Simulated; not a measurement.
# A Hubbard U under G0W0: BaCeO3 (Pm-3m)

How do the start's gap and the G0W0 gap of BaCeO3 (Pm-3m) follow the U on Ce f?

Calculated with an electronic-structure code; G0W0 on a series of starts, plane waves, PAW.

This is a report of a sequence of runs, with most program output left out.

The database entry behind the starting cell is an old determination (1934), so it need not match the best structure at ambient conditions.

In doubt: the elements are of a kind flagged for part-filled d or f shells, though by formal charges that shell is empty here, so the flag may not apply.

### 1. Starting point

The structure is cubic, space group Pm-3m (No. 221). The conventional cell has a = 4.377 Å, b = 4.377 Å, c = 4.377 Å, α = 90.00°, β = 90.00°, γ = 90.00°. Ba has 12 O at 3.10 Å nearest. Nearest to Ce lie 6 O at 2.19 Å. O has 2 Ce at 2.19 Å and 4 Ba at 3.10 Å nearest. Farther neighbours and most contacts between anions are not listed.

The cell and positions come from the Crystallography Open Database and are kept as given unless a step says otherwise. Spin-orbit coupling is left out unless a step names it. The default PAW set here is soft_2. Its files were made with PBE.

### 2. Start LDA

Now the one-shot GW correction: screening in the RPA, then the self-energy of the levels asked for.

This step: G0W0 on LDA, plane waves, PAW.

The input, input.yaml:

```yaml
crystal:
  lattice:
    - [4.377, 0.0, 0.0]
    - [0.0, 4.377, 0.0]
    - [0.0, 0.0, 4.377]
  atoms:
    - { symbol: Ba, position: [0.0, 0.0, 0.0] }
    - { symbol: Ce, position: [0.5, 0.5, 0.5] }
    - { symbol: O, position: [0.5, 0.5, 0.0] }
    - { symbol: O, position: [0.0, 0.5, 0.5] }
    - { symbol: O, position: [0.5, 0.0, 0.5] }
kpoints:
  mp_grid: { grid: [4, 4, 4] }
hamiltonian:
  xc: lda
scf:
  occupations: { method: fixed }
gw:
  n_empty_bands: 349
  ecut_chi: 150
  qp_bands: [v2, c2]
  qp_kpoints: band_edges
  screening: { model: contour_deformation }
```

On the command line:

```console
$ dft run input.yaml --threads 3 --pin off --max-ram 64512MiB --backend cuda --events-out ev --progress --plain --runs-dir out --devices 1 --max-vram 24GiB  # rebuilt from the run's record
```

Elapsed: 9.3 s, on 1 × NVIDIA H100 80GB HBM3 (shared by 3 runs) with 3 threads of AMD EPYC 7R13 (Zen 3), shared host; peak memory 1.4 GiB.

Numbers from this step:

```yaml
bands_summed: 369
rpa_eps_infinity_on_this_mesh_eigenvalues: 5.119, 5.119, 5.119
plane_waves_in_the_screening_matrix: 365
q_points_in_the_mesh: 64
g0w0_gap_on_the_mesh: 4.431 eV
k_of_the_valence_top: 0, 0, 0
k_of_the_conduction_bottom: 0, 0, -0.5
starting_gap_on_the_mesh: 2.353 eV
z_at_the_valence_top: 0.7189
z_at_the_conduction_bottom: 0.5953
least_direct_g0w0_gap_on_the_computed_points: 4.449 eV
```

The gap on the mesh goes from 2.35 eV to 4.43 eV, a correction of +2.08 eV. The program marks an edge row as in doubt. Between the two edge states, bare exchange in place of the xc potential would open the gap by 18.00 eV, and correlation takes back 15.92 eV.

### 3. Start LDA+U(Ce-f,3)

A Hubbard term shifts the chosen shell in the start, and with it the screening and the orbitals.

This step: G0W0 on LDA+U, plane waves, PAW.

Edit input.yaml of step 2 so:

```diff
@@ -15,2 +15,3 @@
   xc: lda
+  hubbard: { sites: [{ species: Ce, l: f, u_eff: 3.0 }] }
 scf:
```

The job ended after 8.5 s (1 × NVIDIA H100 80GB HBM3 (shared by 3 runs) with 3 threads; peak memory 1.4 GiB).

This step gave:

```
bands summed                                 : 369
RPA ε∞ on this mesh (eigenvalues)            : 4.903, 4.903, 4.903
plane waves in the screening matrix          : 365
q-points in the mesh                         : 64
G0W0 gap on the mesh                         : 4.689 eV
k of the valence top                         : 0, 0, 0
k of the conduction bottom                   : 0, 0, -0.5
starting gap on the mesh                     : 2.726 eV
Z at the valence top                         : 0.7258
Z at the conduction bottom                   : 0.5956
least direct G0W0 gap on the computed points : 4.747 eV
```

Against the run with 4×4×4 mesh, 349 empty bands, screening to 150 eV on LDA, the gap moves by +0.26 eV, while the start moved by +0.37 eV.

### 4. Start LDA+U(Ce-f,4)

Edit input.yaml of step 3 so:

```diff
@@ -15,3 +15,3 @@
   xc: lda
-  hubbard: { sites: [{ species: Ce, l: f, u_eff: 3.0 }] }
+  hubbard: { sites: [{ species: Ce, l: f, u_eff: 4.0 }] }
 scf:
```

The job ended after 8.7 s (1 × NVIDIA H100 80GB HBM3 (shared by 3 runs) with 3 threads; peak memory 1.4 GiB).

This step gave:

| Property | Result |
| --- | --- |
| bands summed | 369 |
| RPA ε∞ on this mesh (eigenvalues) | 4.842, 4.842, 4.842 |
| plane waves in the screening matrix | 365 |
| G0W0 gap on the mesh | 4.705 eV |
| k of the valence top | 0, 0, 0 |
| k of the conduction bottom | -0.5, -0.5, -0.5 |
| starting gap on the mesh | 2.809 eV |
| least direct G0W0 gap on the computed points | 4.819 eV |

Against the run with 4×4×4 mesh, 349 empty bands, screening to 150 eV on LDA+U(Ce-f,3), the gap moves by +0.016 eV, while the start moved by +0.08 eV.

### 5. Start LDA+U(Ce-f,10)

Edit input.yaml of step 4 so:

```diff
@@ -15,3 +15,3 @@
   xc: lda
-  hubbard: { sites: [{ species: Ce, l: f, u_eff: 4.0 }] }
+  hubbard: { sites: [{ species: Ce, l: f, u_eff: 10.0 }] }
 scf:
```

The job ended after 16 s (1 × NVIDIA H100 80GB HBM3 (shared by 3 runs) with 3 threads; peak memory 1.4 GiB).

Numbers from this step:

```yaml
bands_summed: 369
rpa_eps_infinity_on_this_mesh_eigenvalues: 4.601, 4.601, 4.601
plane_waves_in_the_screening_matrix: 365
g0w0_gap_on_the_mesh: 4.806 eV
k_of_the_valence_top: 0, 0, 0
k_of_the_conduction_bottom: 0, 0, 0
starting_gap_on_the_mesh: 3.409 eV
least_direct_g0w0_gap_on_the_computed_points: 4.806 eV
```

Against the run with 4×4×4 mesh, 349 empty bands, screening to 150 eV on LDA+U(Ce-f,4), the gap moves by +0.10 eV, while the start moved by +0.60 eV.

### 6. The series

All with 4×4×4 mesh, 349 empty bands, screening to 150 eV. Times are wall times on 1 × NVIDIA H100 80GB HBM3 (shared by 3 runs) with 3 threads of AMD EPYC 7R13 (Zen 3), shared host, good to a factor of about two.

```tsv
U on Ce f (eV)	starting gap (eV)	G0W0 gap (eV)	shift (eV)	mean RPA ε∞	time
0	2.35	4.43	+2.08	5.12	9.3 s
3	2.73	4.69	+1.96	4.90	8.5 s
4	2.81	4.71	+1.90	4.84	8.7 s
10	3.41	4.81	+1.40	4.60	16 s
```

### 7. Results

| Quantity | Value |
| --- | --- |
| LDA | start 2.35 eV, G0W0 4.43 eV |
| LDA+U(Ce-f,3) | start 2.73 eV, G0W0 4.69 eV |
| LDA+U(Ce-f,4) | start 2.81 eV, G0W0 4.71 eV |
| LDA+U(Ce-f,10) | start 3.41 eV, G0W0 4.81 eV |
| known limits | not at the basis limit; f levels unsure; no spin polarisation; f levels unsure; no spin-orbit coupling |

In words: From 0 to 10 eV the starting gap changes by +1.06 eV and the G0W0 gap by +0.37 eV, while the mean ε∞ goes from 5.12 to 4.60. Between LDA+U(Ce-f,4) and LDA+U(Ce-f,10) the G0W0 conduction edge passes to a state of another character (Σx -23.1 against -7.9 eV), so the series joins unlike states. Near the crossing the other state may lie outside the window of levels solved, and the gap is then an upper bound. Bands and cutoff are finite, so the gap is not at the basis limit. The miss can reach some tenths of an eV and take either sign; the mesh is an error of its own. This is the ideal cubic cell; many perovskites, halides above all, are cubic only on average, and local tilts or off-centring can widen the gap. Empty 4f levels lie among the conduction bands. Their place in the start is unsure; it enters the screening, and the edge itself where they lie low. The runs have no spin polarisation. For a closed low-spin shell that is the natural state; where a d or f shell is open it is a constraint, and the gap is then not the crystal's own. The compound holds f electrons or empty f levels, where one-shot G0W0 is unsure. The many-body steps are scalar-relativistic: spin-orbit coupling is not in them. The program marks a band-edge row as in doubt, so the gap is less sure than its digits.

[Paths, hosts, dates, memory and timing lines, banners, echoed tables and standing remarks are left out of the program output.]

[Logs are printed without paths, hosts, clocks, repeated set-up lines and the standing remarks that a program may print on its own settings, such as how far it seeks lower states.]

[Runs of the session that timed out or met a known fault of the program may be left out.]

[Cells called generated may have been cut or substituted from an entry of the Crystallography Open Database or the Materials Project.]

[Hosts, paths, dates, database ids (printed as entryN), source tags and the programs' standing remarks are cut or masked in the printed files.]
